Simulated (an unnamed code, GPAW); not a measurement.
**Optical response of a layer of WO2 (model structure)**

Wanted: the polarisability per area and the absorbance of a WO2 (model structure) sheet. The structure is a model built here, which may or may not match a known phase. The cell is first relaxed with the unnamed code.

Method: DFT, PBE, plane-wave PAW (GPAW data sets), scalar-relativistic, RPA, optical limit, in GPAW 26.7.0.

## Step 1: Set-up

The cell holds 3 atoms: 1 W and 2 O. Cell: a = 2.562 Å, b = 2.562 Å, c = 28.879 Å, α = 90.0°, β = 90.0°, γ = 60.0°. All S replaced by O in a single layer of WS2. Vacuum lies along c. The height across the vacuum is the one that the program set for its solve, not the one typed.

## Step 2: Relaxation

The structure was built or cut out here, so it is relaxed before any spectrum is computed.

This step: DFT, PBE, plane-wave PAW, default files, scalar-relativistic, relaxation (unnamed code).

input.yaml

```yaml
crystal:
  lattice:
    - [2.5620548415, 0.0, 0.0]
    - [1.2810274208, 2.2188045787, 0.0]
    - [0.0, 0.0, 19.130357]
  atoms:
    - { symbol: W, position: [0.3333333333, 0.3333333333, 0.49920279] }
    - { symbol: O, position: [0.0, 0.0, 0.56637692] }
    - { symbol: O, position: [0.0, 0.0, 0.43362308] }
  periodic: [true, true, false]
kpoints:
  mp_grid: { grid: [10, 10, 1] }
scf:
  occupations: { method: fermi_dirac, width: 0.05 }
hamiltonian:
  xc: pbe
output:
  forces: true
  stress: true
  write_density: true
  write_potential: true
  elf: true
  volumetric_format: npy
relax:
  f_tol: 0.02
  max_steps: 50
  cell: {}
```

Launch:

```console
dft run input.yaml --threads 1 --pin off --max-ram 4096MiB --backend cpu --events-out ev --progress --plain --runs-dir out
```

Numbers of over 12 decimals in the logs are rounded to 6 here.

Output:

```text
Warning: crystal.periodic: the lattice vector that does not repeat stood 0.000° off the slab's normal, 19.130 Å along it as the deck builds it. The run solves the slab on a vector along the normal, 28.879 Å long, with every atom where it was (on the deck's vector they left 16.59 Å outside them, and the widest stretch free of ions among them is 1.29 Å). A fractional position that the run reports is one of the run's ce [...]
crystal.periodic: the lattice vector that does not repeat stood 0.000° off the slab's normal, 19.130 Å along it as the deck builds it. The run solves the slab on a vector along the normal, 28.879 Å long, with every atom where it was (on the deck's vector they left 16.59 Å outside them, and the widest stretch free of ions among them is 1.29 Å). A fractional position that the run reports is one of the run's cell, which [...]
Engine: dft, aarch64-unknown-linux-gnu
Pseudopotentials: kind: paw
Pseudopotential: W, paw, valence charge 14, recommended cutoff 420 eV (normal), W.paw
Pseudopotential: O, paw, valence charge 6, recommended cutoff 420 eV (normal), O.paw
Functional definition: PBE
  parameter kappa = 0.804
  parameter beta = 0.066725
  exchange = pbe_x(kappa = kappa, mu = beta*pi^2/3)
  correlation = pbe_c(beta = beta)
Crystal: 3 atoms, lattice volume = 164.170 Å³
Basis set: ecut = 420 eV, 3283 PW (Γ), exchange–correlation on 36×36×400 points (8 copies of the dense FFT grid, shifted against one another)
Bands: 17, of which v1, the nominal top of the filled ones, is band 13 counted from 1 (12 counted from 0)
Symmetry: 6 space group operations
Space group: P3m1 (ITA 156), of the structure as read, at distance tolerance 5.5e-5 Å
k-points: 14 of 100 (time reversal used)
Non-local potential: W, projectors of the file, l = 0: 3, l = 1: 2, l = 2: 2, l = 3: 1
Non-local potential: O, projectors of the file, l = 0: 2, l = 1: 2, l = 2: 1
PAW form: soft (Blöchl's): semilocal exchange-correlation on the pseudo side does not see the compensation charge
PAW one-centre angular grid: W, 590 points (default); XC on 64 Gauss nodes
PAW one-centre angular grid: O, 110 points (default); XC on 64 Gauss nodes
Initial density: superposition of atomic densities (neutral atoms: chi_scale 0, normalization atom), corrected by the library's trained network
Initial wavefunctions: pseudopotential atomic-orbital guess
Functional: x = pbe(κ = 0.804, μ = 0.219515), c = pbe(β = 0.066725)
SCF iter   1: F=—  HF=-11518.667597 eV  |F-HF|=—  |Δ(HF+E_count)|=         —  Δρ=7.24e-3  dr2=8.45e-2  ethr=1.77e-3  ⟨swp⟩=15.4  Hψ=2566  notcnv=0
preconditioner: auto → Resta (q_TF=auto, 2.007 Å⁻¹)  ε∞=1.8  [insulator: Δε(μ)=2.901 eV  Ē_g=13.382 eV  σ=0.050 eV  W_gap=1.00  n_scr=18 (ndim 8)  ℏωp=12.3 eV  f_vac=0.808  D(μ)=0.00/eV (n_scr^D=0)  ε∞_Penn≈1.8  vacuum switching on, ρ_ref=1.3e-2 e/Å³]
SCF iter   2: F=—  HF=-11518.664699 eV  |F-HF|=—  |Δ(HF+E_count)|=   2.90e-3  Δρ=5.05e-3  dr2=4.36e-2  ethr=3.25e-4  ⟨swp⟩=4.6  Hψ=728  notcnv=0
SCF iter   3: F=—  HF=-11518.657160 eV  |F-HF|=—  |Δ(HF+E_count)|=   7.54e-3  Δρ=1.88e-3  dr2=3.86e-3  ethr=1.68e-4  ⟨swp⟩=3.4  Hψ=479  notcnv=0
SCF iter   4: F=—  HF=-11518.659449 eV  |F-HF|=—  |Δ(HF+E_count)|=   2.29e-3  Δρ=1.55e-3  dr2=1.07e-2  ethr=1.48e-5  ⟨swp⟩=3.9  Hψ=696  notcnv=0
SCF iter   5: F=—  HF=-11518.658247 eV  |F-HF|=—  |Δ(HF+E_count)|=   1.20e-3  Δρ=2.68e-4  dr2=9.75e-5  ethr=1.48e-5  ⟨swp⟩=3.1  Hψ=398  notcnv=0
SCF iter   6: F=—  HF=-11518.658259 eV  |F-HF|=—  |Δ(HF+E_count)|=   1.16e-5  Δρ=1.00e-4  dr2=1.21e-5  ethr=3.75e-7  ⟨swp⟩=4.7  Hψ=710  notcnv=0
SCF iter   7: F=—  HF=-11518.658257 eV  |F-HF|=—  |Δ(HF+E_count)|=   1.66e-6  Δρ=3.78e-5  dr2=1.83e-6  ethr=4.67e-8  ⟨swp⟩=3.6  Hψ=497  notcnv=0
SCF iter   8: F=-11518.658257 eV  HF=-11518.658257 eV  |F-HF|=4.92e-8  |Δ(HF+E_count)|=   1.09e-9  Δρ=9.37e-6  dr2=7.55e-8  ethr=3.85e-10  ⟨swp⟩=18.4  Hψ=3288  notcnv=0
SCF 1 converged in 8 iterations: F = -11518.658257 eV  dr2 = 7.55e-8
  greatest PAW one-centre occupation: 0.999 electrons in one spin orbital (limit 2), on the W atom at site 0 (counted from 0), in its partial waves of l = 0
relax step   1: F+E_penalty+E_count = -11518.65825691 eV  Δ(F+E_penalty+E_count) = +0.000e0 eV  max|allowed force component| = 2.578e0 eV/Å  Δτ_max = 0.0000 Å  P = +57.322 N/m  Ω = 164.170 Å³  fix = [c, alpha, beta]  reactions: c +0.000 N/m  (8 SCF iters, dr2 threshold 1.00e-7 eV, accepted)
Crystal: 3 atoms, lattice volume = 180.678 Å³
Basis set: ecut = 420 eV, 3595 PW (Γ), exchange–correlation on 36×36×400 points (8 copies of the dense FFT grid, shifted against one another)
Initial density: handed on by an earlier stage of this run
Initial wavefunctions: those handed on with the density
iter 1 solved again at ethr=2.92e-4 eV; its pass at ethr=3.10e-3 eV (dr2=7.60e-2 eV) is discarded
SCF iter   1: F=—  HF=-11520.052212 eV  |F-HF|=—  |Δ(HF+E_count)|=         —  Δρ=6.38e-3  dr2=7.66e-2  ethr=2.92e-4  ⟨swp⟩=3.3  Hψ=2575  notcnv=0
preconditioner: auto → Resta (q_TF=auto, 1.975 Å⁻¹)  ε∞=1.9  [insulator: Δε(μ)=2.486 eV  Ē_g=12.630 eV  σ=0.050 eV  W_gap=1.00  n_scr=18 (ndim 8)  ℏωp=11.7 eV  f_vac=0.813  D(μ)=0.00/eV (n_scr^D=0)  ε∞_Penn≈1.9  vacuum switching on, ρ_ref=1.2e-2 e/Å³]
SCF iter   2: F=—  HF=-11520.028494 eV  |F-HF|=—  |Δ(HF+E_count)|=   2.37e-2  Δρ=1.83e-3  dr2=8.52e-3  ethr=2.92e-4  ⟨swp⟩=3.4  Hψ=515  notcnv=0
SCF iter   3: F=—  HF=-11520.028759 eV  |F-HF|=—  |Δ(HF+E_count)|=   2.65e-4  Δρ=1.83e-3  dr2=8.99e-3  ethr=3.28e-5  ⟨swp⟩=3.7  Hψ=688  notcnv=0
SCF iter   4: F=—  HF=-11520.027434 eV  |F-HF|=—  |Δ(HF+E_count)|=   1.33e-3  Δρ=6.77e-4  dr2=7.51e-4  ethr=3.28e-5  ⟨swp⟩=3.2  Hψ=449  notcnv=0
SCF iter   5: F=—  HF=-11520.027517 eV  |F-HF|=—  |Δ(HF+E_count)|=   8.36e-5  Δρ=5.01e-4  dr2=6.42e-4  ethr=2.89e-6  ⟨swp⟩=4.0  Hψ=543  notcnv=0
SCF iter   6: F=—  HF=-11520.027452 eV  |F-HF|=—  |Δ(HF+E_count)|=   6.55e-5  Δρ=1.11e-4  dr2=2.32e-5  ethr=2.47e-6  ⟨swp⟩=1.8  Hψ=293  notcnv=0
SCF iter   7: F=—  HF=-11520.027477 eV  |F-HF|=—  |Δ(HF+E_count)|=   2.49e-5  Δρ=4.42e-5  dr2=3.31e-6  ethr=8.94e-8  ⟨swp⟩=4.4  Hψ=614  notcnv=0
SCF iter   8: F=—  HF=-11520.027477 eV  |F-HF|=—  |Δ(HF+E_count)|=   1.48e-7  Δρ=2.59e-5  dr2=8.40e-7  ethr=1.27e-8  ⟨swp⟩=3.7  Hψ=549  notcnv=0
SCF iter   9: F=—  HF=-11520.027477 eV  |F-HF|=—  |Δ(HF+E_count)|=   4.45e-9  Δρ=2.15e-5  dr2=7.55e-7  ethr=1.15e-9  ⟨swp⟩=18.6  Hψ=2763  notcnv=0
SCF iter  10: F=-11520.027476 eV  HF=-11520.027476 eV  |F-HF|=1.80e-7  |Δ(HF+E_count)|=   9.89e-8  Δρ=1.09e-5  dr2=1.97e-7  ethr=1.15e-9  ⟨swp⟩=16.8  Hψ=2667  notcnv=0
[...]
SCF iter   7: F=—  HF=-11520.395762 eV  |F-HF|=—  |Δ(HF+E_count)|=   3.53e-6  Δρ=2.24e-5  dr2=6.93e-7  ethr=2.23e-8  ⟨swp⟩=4.0  Hψ=601  notcnv=0
SCF iter   8: F=-11520.395761 eV  HF=-11520.395762 eV  |F-HF|=3.92e-8  |Δ(HF+E_count)|=   1.90e-8  Δρ=5.22e-6  dr2=6.38e-8  ethr=1.15e-9  ⟨swp⟩=19.6  Hψ=2823  notcnv=0
SCF 3 converged in 8 iterations: F = -11520.395761 eV  dr2 = 6.38e-8
relax step   3: F+E_penalty+E_count = -11520.39576147 eV  Δ(F+E_penalty+E_count) = -3.683e-1 eV  max|allowed force component| = 2.018e-1 eV/Å  Δτ_max = 0.0216 Å  P = +4.891 N/m  Ω = 194.123 Å³  energy of the carried Pulay correction = -2.632e-2 eV  fix = [c, alpha, beta]  reactions: c +0.000 N/m  (8 SCF iters, dr2 threshold 3.00e-7 eV, accepted)
[...]
relax step   4: F+E_penalty+E_count = -11520.41384410 eV  Δ(F+E_penalty+E_count) = -1.808e-2 eV  max|allowed force component| = 5.747e-2 eV/Å  Δτ_max = 0.0033 Å  P = +0.612 N/m  Ω = 197.828 Å³  energy of the carried Pulay correction = -2.928e-2 eV  fix = [c, alpha, beta]  reactions: c +0.000 N/m  (7 SCF iters, dr2 threshold 3.00e-7 eV, accepted)
[...]
relax step   5: F+E_penalty+E_count = -11520.41383846 eV  Δ(F+E_penalty+E_count) = +5.646e-6 eV  max|allowed force component| = 1.104e-2 eV/Å  Δτ_max = 0.0006 Å  P = +0.026 N/m  Ω = 198.309 Å³  energy of the carried Pulay correction = -2.965e-2 eV  fix = [c, alpha, beta]  reactions: c +0.000 N/m  (6 SCF iters, dr2 threshold 3.00e-7 eV, accepted)
[...]
relax step   6: F+E_penalty+E_count = -11520.51384925 eV  Δ(F+E_penalty+E_count) = -1.000e-1 eV  max|allowed force component| = 2.765e-2 eV/Å  Δτ_max = 0.0000 Å  P = +2.379 N/m  Ω = 198.309 Å³  fix = [c, alpha, beta]  reactions: c +0.000 N/m  stress off target by 2.38e0 N/m on what of the cell is left free  SCF on the basis re-selected at this cell (its energy is not comparable with the rows above)  (10 SCF iters)
[...]
relax step   7: F+E_penalty+E_count = -11520.51836671 eV  Δ(F+E_penalty+E_count) = -4.517e-3 eV  max|allowed force component| = 2.315e-3 eV/Å  Δτ_max = 0.0034 Å  P = +0.298 N/m  Ω = 200.546 Å³  energy of the carried Pulay correction = -1.827e-3 eV  fix = [c, alpha, beta]  reactions: c +0.000 N/m  (7 SCF iters, dr2 threshold 3.00e-7 eV, accepted)
[...]
relax step   8: F+E_penalty+E_count = -11520.51819131 eV  Δ(F+E_penalty+E_count) = +1.754e-4 eV  max|allowed force component| = 3.299e-3 eV/Å  Δτ_max = 0.0008 Å  P = +0.014 N/m  Ω = 200.880 Å³  energy of the carried Pulay correction = -2.115e-3 eV  fix = [c, alpha, beta]  reactions: c +0.000 N/m  (6 SCF iters, dr2 threshold 1.41e-7 eV, accepted)
iter 1 solved again at ethr=1.45e-7 eV; its pass at ethr=3.10e-3 eV (dr2=3.77e-5 eV) is discarded
SCF iter   1: F=—  HF=-11520.519846 eV  |F-HF|=—  |Δ(HF+E_count)|=         —  Δρ=7.52e-5  dr2=1.07e-6  ethr=1.45e-7  ⟨swp⟩=7.6  Hψ=3623  notcnv=0
SCF iter   2: F=—  HF=-11520.520163 eV  |F-HF|=—  |Δ(HF+E_count)|=   3.18e-4  Δρ=3.81e-5  dr2=8.62e-7  ethr=4.13e-9  ⟨swp⟩=3.9  Hψ=575  notcnv=0
SCF iter   3: F=—  HF=-11520.520275 eV  |F-HF|=—  |Δ(HF+E_count)|=   1.12e-4  Δρ=2.67e-5  dr2=1.26e-6  ethr=3.31e-9  ⟨swp⟩=3.3  Hψ=450  notcnv=0
SCF iter   4: F=—  HF=-11520.520346 eV  |F-HF|=—  |Δ(HF+E_count)|=   7.04e-5  Δρ=1.14e-5  dr2=5.28e-7  ethr=3.31e-9  ⟨swp⟩=3.6  Hψ=449  notcnv=0
SCF iter   5: F=—  HF=-11520.520357 eV  |F-HF|=—  |Δ(HF+E_count)|=   1.16e-5  Δρ=3.68e-6  dr2=9.55e-9  ethr=2.03e-9  ⟨swp⟩=2.4  Hψ=317  notcnv=0
SCF iter   6: F=—  HF=-11520.520364 eV  |F-HF|=—  |Δ(HF+E_count)|=   6.64e-6  Δρ=1.64e-6  dr2=4.46e-9  ethr=3.67e-11  ⟨swp⟩=4.7  Hψ=648  notcnv=0
SCF iter   7: F=—  HF=-11520.520364 eV  |F-HF|=—  |Δ(HF+E_count)|=   2.32e-7  Δρ=7.95e-7  dr2=9.20e-10  ethr=1.71e-11  ⟨swp⟩=2.6  Hψ=338  notcnv=0
SCF iter   8: F=—  HF=-11520.520364 eV  |F-HF|=—  |Δ(HF+E_count)|=   1.68e-7  Δρ=1.28e-7  dr2=5.78e-11  ethr=3.54e-12  ⟨swp⟩=3.7  Hψ=512  notcnv=0
SCF iter   9: F=-11520.520364 eV  HF=-11520.520364 eV  |F-HF|=1.86e-10  |Δ(HF+E_count)|=   1.07e-8  Δρ=6.54e-8  dr2=1.05e-11  ethr=1.00e-12  ⟨swp⟩=15.2  Hψ=2050  notcnv=0
SCF 9 converged in 9 iterations: F = -11520.520364 eV  dr2 = 1.05e-11
relax step   9: F+E_penalty+E_count = -11520.52036426 eV  Δ(F+E_penalty+E_count) = -2.173e-3 eV  max|allowed force component| = 3.778e-3 eV/Å  Δτ_max = 0.0000 Å  P = +0.032 N/m  Ω = 200.880 Å³  fix = [c, alpha, beta]  reactions: c +0.000 N/m  stress off target by 3.22e-2 N/m on what of the cell is left free  SCF on the basis re-selected at this cell (its energy is not comparable with the rows above)  (9 SCF iters)
basis re-selected at this cell: Δ(F+E_penalty+E_count) = -2.173e-3 eV, ΔP = +0.018 N/m vs the last step (what re-selecting the basis moved, of the pressure what is left beyond the Pulay correction that the steps carried, after the strain that the cell walked since its last selection, with what the two solves' SCF thresholds leave and, on support functions, any second-order correction that the steps lacked; it is no m [...]
WARN: The output density's exchange-correlation potential varies sharply where the density is thin. Do not read a vacuum level from v_tot or v_xc, or from such a field of the output density. On a cell that repeats whose density bears no net charge and no dipole along the vacuum's axis use v_es (v_loc + v_h of the components); under efield.dipole_correction with no amplitude use v_es + v_field, which holds any externa [...]
SCF converged after 9 iterations
Free energy (F): -11520.520364 eV
Harris-Foulkes:  -11520.520364 eV  (|F-HF|=1.86e-10)
Internal energy: -11520.520364 eV  (E = F + TS)
E sigma→0 (E₀):  -11520.520364 eV
Entropy (-TS):   -0.000000 eV (-0.000 meV/atom)
Fermi energy:    -5.574948 eV
--- Per-component energies (eV) ---
  E_band       = -703.302131
  E_kinetic    = 800.108104
  E_local      = -55107.136881  (includes V_loc(G=0)·N_el)
  E_nonlocal   = 94.453019
  E_hartree    = 27065.522316
  E_xc         = -414.206085
  E_vxc        = -426.650069  (∫ρ·V_xc dr)
  E_paw        = -8877.489923  (= ΣΔE_a)
  E_vpaw       = -195.125803  (= ΣTr[D̂ρ^β])
  E_aug_tail   = 0.004753  (compensation charges beyond the density's cutoff)
  E_ewald      = 24918.224332
  E_smearing   = -0.000000  (= −TS)
  E_closure    = 0.000000  (closes the sum)
  Σ components = -11520.520364   (vs F -11520.520364, Δ=0.00e0)
--- Forces (eV/Å), atoms counted from 1 ---
  atom   1  W     -0.00000000     0.00000000     0.00000806
  atom   2  O     -0.00000000     0.00000000     0.00376987
  atom   3  O     -0.00000000     0.00000000    -0.00377744
  max |Σ_I F_I| component: 4.82e-7 eV/Å
--- 2D stress c σ (N/m, compression-positive) ---
        0.032159      -0.000000      -0.000000
       -0.000000       0.032159      -0.000000
       -0.000000      -0.000000       0.000000
  P = ½ c Tr σ = 0.0322 N/m
--- Band table (eV; the first three rows and the last of 14) ---
  k-point 0: bands = [... 9 lower, -10.8183, -10.8183, -9.8488, -6.3200, -4.4179, -4.4179, -3.4672, -3.3910]
  k-point 1: bands = [... 9 lower, -11.1763, -11.0084, -9.6454, -6.6636, -4.3687, -4.2307, -3.5514, -3.1305]
  k-point 2: bands = [... 9 lower, -11.5442, -11.4540, -9.5426, -7.5038, -4.1612, -3.8029, -3.5824, -2.5079]
  k-point 13: bands = [... 9 lower, -11.6713, -10.9059, -10.1124, -8.0280, -4.7405, -2.0130, -1.8615, -1.2880]
  the weakly bound empty levels are not read free of the cell's end (no_gap_told)
--- Relaxed structure (7 steps of the walk, 7 accepted, 2 SCFs on fresh bases) ---
  F+E_penalty+E_count = -11520.52036426 eV   max|allowed force component| = 3.778e-3 eV/Å   (the final SCF, on the basis selected at the relaxed cell)
  cell:  # Å, volume = 200.8802 Å³
    - [2.834068, -3.1932388280778745e-11, 0]
    - [1.417034, 2.454375, 0]
    - [0, 0, 28.879257]
  atoms:
    - { symbol: W, position: [0.333333, 0.333333, 0.331037] }
    - { symbol: O, position: [-2.4671622769088898e-17, -1.1307827102902979e-17, 0.373828] }
    - { symbol: O, position: [-2.4671622769088898e-17, -1.1307827102902979e-17, 0.288245] }
```

It took 55 s on 1 thread of Arm Neoverse V1, shared host; peak memory 0.38 GiB.

With the open boundary the program solves in a cell lengthened to 28.9 Å along the normal; volumes below are of that cell.

Step by step:

```csv
step,energy less that of the first step (eV),largest force component (eV/Å),volume (Å³)
1,0.0000,2.5776,164.17
2,-1.3692,0.6048,180.68
3,-1.7375,0.2018,194.12
4,-1.7556,0.0575,197.83
5,-1.7556,0.0110,198.31
6*,-1.8556,0.0277,198.31
7,-1.8601,0.0023,200.55
8,-1.8599,0.0033,200.88
9*,-1.8621,0.0038,200.88
```

Relaxation steps marked * repeat the geometry before them on a plane-wave basis chosen anew for their cell, so energy and pressure can jump there.

Forces are held to the 6 operations that the run works with; a distortion that breaks them can't arise in this run.

```csv
cell as run,before,after,change
a (Å),2.562,2.834,+10.6 %
b (Å),2.562,2.834,+10.6 %
```

The atoms that moved most (Å, along periodic axes as changes of fractional coordinates times the final cell, across vacuum about the mean position):

```csv
atom,dx,dy,dz,length
O2,0.000,0.000,-0.039,0.039
O3,0.000,0.000,0.029,0.029
W1,0.000,0.000,0.010,0.010
```

The relaxed structure:

```xyz
3
Lattice="2.8341 0.0000 0.0000 1.4170 2.4544 0.0000 0.0000 0.0000 28.8793" Properties=species:S:1:pos:R:3
W     1.4170    0.8181    9.5601
O     0.0000    0.0000   10.7959
O     0.0000    0.0000    8.3243
```

The relaxation ends with a largest force component of 0.0038 eV/Å.

[end of part 1 of 2]

[Machine, clock and banner lines and Python warnings are left out of the logs.]

[Logs are printed without paths, hosts, clocks, repeated set-up lines and the standing remarks that a program may print on its own settings, such as how far it seeks lower states.]

[Hosts, paths, dates, database ids (printed as entryN), source tags and the programs' standing remarks are cut or masked in the printed files.]
